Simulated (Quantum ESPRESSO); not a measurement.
# Bands by layer and vacuum level of the (111) face of bcc Li (18-atom slab), part 5 of 5

Wanted: the bands by layer, the work function or ionisation potential, and valence spectra of the (111) face of bcc Li (18-atom slab).

Quantum ESPRESSO 7.5; DFT, PBEsol, plane waves, ultrasoft GBRV pseudopotentials, scalar-relativistic.

So far, work function, upper face (eV): step 5 (planar potential and vacuum level) 2.90.

### Step 6. Bands by layer (continued)

A(k,E), middle over k along the path and E. Zero: Fermi level.

Values in eV⁻¹, 12 rows by 16 columns, each cell a mean:
```
0.51 0.51 0.59 0.69 1.37 1.94 1.94 1.84 1.49 1.41 1.51 1.63 1.63 1.54 0.59 0.50
0.06 0.10 0.36 0.41 0.55 1.04 2.17 1.85 0.96 0.58 0.67 0.65 0.62 0.35 0.11 0.06
0.39 0.47 0.57 0.89 1.39 1.19 0.33 0.65 1.32 1.13 0.75 0.85 0.83 0.73 0.49 0.38
1.18 1.25 1.47 1.60 0.96 0.26 0.25 0.24 0.46 1.21 1.24 1.15 1.04 1.21 1.35 1.27
1.59 1.75 1.42 0.51 0.31 0.36 0.31 0.34 0.36 0.37 0.95 0.90 0.90 1.00 1.33 1.63
1.52 0.89 0.43 0.43 0.28 0.26 0.30 0.28 0.25 0.35 0.41 1.00 1.54 1.60 1.50 1.40
0.04 0.38 0.67 0.73 0.61 0.54 0.53 0.52 0.57 0.63 0.79 0.55 0.20 0.09 0.05 0.04
0.01 0.01 0.02 0.16 0.46 0.52 0.59 0.55 0.52 0.34 0.06 0.02 0.01 0.01 0.01 0.01
0.01 0.01 0.01 0.01 0.01 0.01 0.02 0.02 0.01 0.01 0.01 0.01 0.01 0.01 0.01 0.01
0.00 0.00 0.00 0.00 0.00 0.01 0.01 0.01 0.00 0.00 0.00 0.00 0.00 0.00 0.00 0.00
0.00 0.00 0.00 0.00 0.00 0.00 0.00 0.00 0.00 0.00 0.00 0.00 0.00 0.00 0.00 0.00
0.00 0.00 0.00 0.00 0.00 0.00 0.00 0.00 0.00 0.00 0.00 0.00 0.00 0.00 0.00 0.00
```
Columns: k along the path (Å⁻¹) from 0 to 2.00; rows upwards: E (eV) from -7.7 to 3.7.

Peaks of A(k,E) at the labelled points: for each region the eleven nearest the zero at most, each over 6 % of that point's highest, and the highest may be left out; weight and spread sum the levels within three half widths or 0.3 eV, so near peaks share levels. Peaks of the spectral function, the first 40 of 95 rows:

```
point  weight on  E (eV)  A (1/eV)  weight near the peak  rms spread of levels (eV)
    K      total   -1.38     20.26                     6                      0.102
    K      total   -1.18     20.53                     6                      0.102
    K      total   -0.82     19.14                     3                      0.009
    K      total   -0.32     17.63                     3                      0.017
    K      total     0.3      16.3                     3                      0.024
    K      total    0.84     12.82                     2                          0
    K      total    1.18     7.212                     2                      0.076
    K      total    1.34     7.239                     2                      0.076
    K      total    2.42     12.77                     2                          0
    K      total    3.52      12.9                     2                          0
    K        top   -1.38     1.274                 0.624                      0.091
    K        top   -1.18     3.045                 0.624                      0.091
    K        top   -0.82     3.969                 0.627                      0.009
    K        top   -0.32     3.595                 0.608                      0.017
    K        top     0.3     2.756                 0.493                      0.023
    K        top    0.84     2.274                  0.35                          0
    K        top    1.18     2.367                 0.636                      0.076
    K        top    1.34     2.138                 0.636                      0.076
    K        top    2.42      5.63                 0.886                          0
    K        top    3.52     2.687                 0.417                          0
    K     middle   -1.38     8.014                 1.492                      0.076
    K     middle   -1.18      2.14                 1.492                      0.076
    K     middle   -0.82     6.237                 0.994                      0.009
    K     middle   -0.32     3.886                 0.643                      0.016
    K     middle     0.3     4.304                 0.828                      0.025
    K     middle    0.84     3.443                 0.544                          0
    K     middle    1.18     0.491                 0.142                      0.074
    K     middle    1.34     0.657                 0.142                      0.074
    K     middle    3.52     3.071                 0.474                          0
    Γ      total   -2.36     6.528                     1                          0
    Γ      total   -1.72     6.487                     1                          0
    Γ      total   -1.04      6.48                     1                          0
    Γ      total   -0.32     6.262                     1                          0
    Γ      total    0.56     6.483                     1                          0
    Γ      total     1.3     6.346                     1                          0
    Γ      total    2.12     8.262                     5                      0.091
    Γ      total     2.3     18.68                     7                      0.124
    Γ      total    2.34     19.26                    10                      0.164
    Γ      total     2.5     18.05                     9                      0.134
    Γ      total    2.62     20.62                     7                      0.108
```

States with weight above 0.08 nearest the zero at K of the zone, within the window kept, -3.4 to 3.8 eV (levels that the program groups as degenerate share a row):

| E (eV) | weight, total | weight, top | weight, middle |
| --- | --- | --- | --- |
| -1.18 | 2.00 | 0.32 | 0.18 |
| -1.18 | 1.00 | 0.14 | 0.07 |
| -0.82 | 2.00 | 0.43 | 0.66 |
| -0.80 | 1.00 | 0.19 | 0.33 |
| -0.32 | 2.00 | 0.42 | 0.47 |
| -0.29 | 1.00 | 0.19 | 0.17 |
| 0.30 | 2.00 | 0.35 | 0.49 |
| 0.35 | 1.00 | 0.14 | 0.33 |
| 0.85 | 2.00 | 0.35 | 0.54 |
| 1.19 | 1.00 | 0.34 | 0.05 |

States with weight above 0.08 nearest the zero at Γ of the zone, within the window kept, -3.4 to 3.8 eV (levels that the program groups as degenerate share a row):

```
E (eV)  weight, total  weight, top  weight, middle
 -2.36           1.00         0.23            0.22
 -1.72           1.00         0.21            0.20
 -1.04           1.00         0.22            0.23
 -0.31           1.00         0.23            0.17
  0.56           1.00         0.27            0.21
  1.31           1.00         0.29            0.14
  2.11           1.00         0.25            0.17
  2.28           2.00         0.14            0.77
  2.36           2.00         0.12            0.82
  2.49           2.00         0.34            0.15
```

States with weight above 0.08 nearest the zero at M of the zone, within the window kept, -3.4 to 3.8 eV (levels that the program groups as degenerate share a row):

```csv
E (eV),"weight, total","weight, top","weight, middle"
-1.31,1.00,0.20,0.33
-0.82,1.00,0.23,0.25
-0.81,1.00,0.19,0.18
-0.20,2.00,0.35,0.50
0.31,1.00,0.20,0.25
0.32,1.00,0.06,0.41
0.56,1.00,0.17,0.07
0.57,1.00,0.26,0.16
1.00,1.00,0.23,0.34
1.17,1.00,0.23,0.18
```

### Step 7. Outcome

```json
{
 "work function": "2.90 eV",
 "states held at the top": "2.42 eV at K (44 % on each face)"
}
```

**Reading.** The Fermi level of the (111) face of bcc Li (18-atom slab) lies 2.90 eV below the vacuum. 1 level of weight over 0.3 between −3.0 and 3.0 eV at the labelled points keeps to the outer layers (over 36 % in the top region, under 6 % in the middle), as surface states do; it lies at 2.42 eV (K), an empty state that only inverse or two-photon photoemission would see.

Wall times in the study that this comes from, which may hold more runs than are used here (PBEsol, Li, cutoff 544.2 eV), on shared hosts:

| program | run | atoms | k-mesh | hardware | wall time |
| --- | --- | --- | --- | --- | --- |
| Quantum ESPRESSO's pw.x | SCF | 1 | 16×16×16 | 4 MPI ranks of Intel Xeon Platinum 8488C (Sapphire Rapids) | 4 s |
| Quantum ESPRESSO's projwfc.x | projections | 1 | 16×16×16 | 4 MPI ranks of Intel Xeon Platinum 8488C (Sapphire Rapids) | 1.1 s |
| Quantum ESPRESSO's pw.x | relaxation of atoms | 18 | 6×6×1 | 4 MPI ranks of Intel Xeon Platinum 8488C (Sapphire Rapids) | 14 min |
| Quantum ESPRESSO's pw.x | SCF | 18 | 12×12×1 | 4 MPI ranks of Intel Xeon Platinum 8488C (Sapphire Rapids) | 2.9 min |
| Quantum ESPRESSO's pp.x and average.x | post-processing | 18 | 12×12×1 | 1 thread of Intel Xeon Platinum 8488C (Sapphire Rapids) | 4.7 s |
| Quantum ESPRESSO's pw.x | bands at fixed density | 18 | – | 4 MPI ranks of Intel Xeon Platinum 8488C (Sapphire Rapids) | 4.6 min |

Each time is that of one step. Some steps read the files of earlier runs, which need not all be listed here.

[Logs are printed without paths, hosts, clocks, repeated set-up lines and the standing remarks that a program may print on its own settings, such as how far it seeks lower states.]

[Hosts, paths, dates, database ids (printed as entryN), source tags and the programs' standing remarks are cut or masked in the printed files.]

[Maps of the electrostatic potential energy from the unnamed code leave out the sawtooth potential of an applied field or a dipole correction, so their vacuum need not be flat; work functions include it.]
